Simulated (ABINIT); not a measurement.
Two runs on MgS (Niningerite).

```xyz
2
Lattice="0.0000 2.6016 2.6017 2.6017 0.0000 2.6016 2.6017 2.6016 0.0000" Properties=species:S:1:pos:R:3 pbc="T T T"
Mg    0.0000    0.0000    0.0000
S     2.6017    2.6017    2.6017
```

The cell and positions come from the Crystallography Open Database and are kept as given unless a step says otherwise.

The first (ABINIT, G0W0 on LDA, norm-conserving files, 4×4×4 mesh, 50 bands, screening to 130.6 eV, Godby-Needs plasmon pole) moved the gap on the mesh from 2.56 eV to 4.29 eV.

What gap does the second give (ABINIT, evGW0 on LDA, norm-conserving files, 4×4×4 mesh, 50 bands, screening to 130.6 eV, Godby-Needs plasmon pole, carried to self-consistency)?

4.53 eV, that is +0.24 eV from the first. Updating the levels in G widens the gap a little.

The 4×4×4 mesh is coarse for this cell, which bears on the long-range parts of exchange and screening.

Measured cost of this study's runs, whether or not they are used above (ABINIT, LDA, MgS, 2 atoms, cutoff 38 Ha), all on 4 MPI ranks of Intel Xeon Platinum 8259CL at 2.50GHz (Skylake/Cascade Lake), shared host:

| run | k-mesh | bands | screening cutoff | frequencies | runs | wall time |
| --- | --- | --- | --- | --- | --- | --- |
| SCF | 6×6×6 | – | – | – | 1 | 9.5 s |
| states at fixed density | 4×4×4 | 54 | – | – | 1 | 11 s |
| screening | 4×4×4 | 50 | 4.8 Ha | plasmon pole | 1 | 7 s |
| G0W0 self-energy | 4×4×4 | 50 | 4.8 Ha | plasmon pole | 1 | 4.7 s |
| evGW0 self-energy, one cycle | 4×4×4 | 50 | 4.8 Ha | plasmon pole | 4 | 57 to 58 s each |

Each time is that of one step. Some steps read the files of earlier runs, which need not all be listed here.

[Paths, hosts, dates, memory and timing lines, banners, echoed tables and standing remarks are left out of the program output.]

[Logs are printed without paths, hosts, clocks, repeated set-up lines and the standing remarks that a program may print on its own settings, such as how far it seeks lower states.]

[Runs of the session that timed out or met a known fault of the program may be left out.]

[Hosts, paths, dates, database ids (printed as entryN), source tags and the programs' standing remarks are cut or masked in the printed files.]

[G0W0 gaps are taken among the corrected bands and points alone; a level outside them can change the order at an edge.]

[Where the unnamed code stands beside ABINIT at settings called matched, ABINIT's density can come from a denser mesh and the files from another edition; pairs whose starting gaps differed by over 0.03 eV were left out, so agreement reads better than it is.]
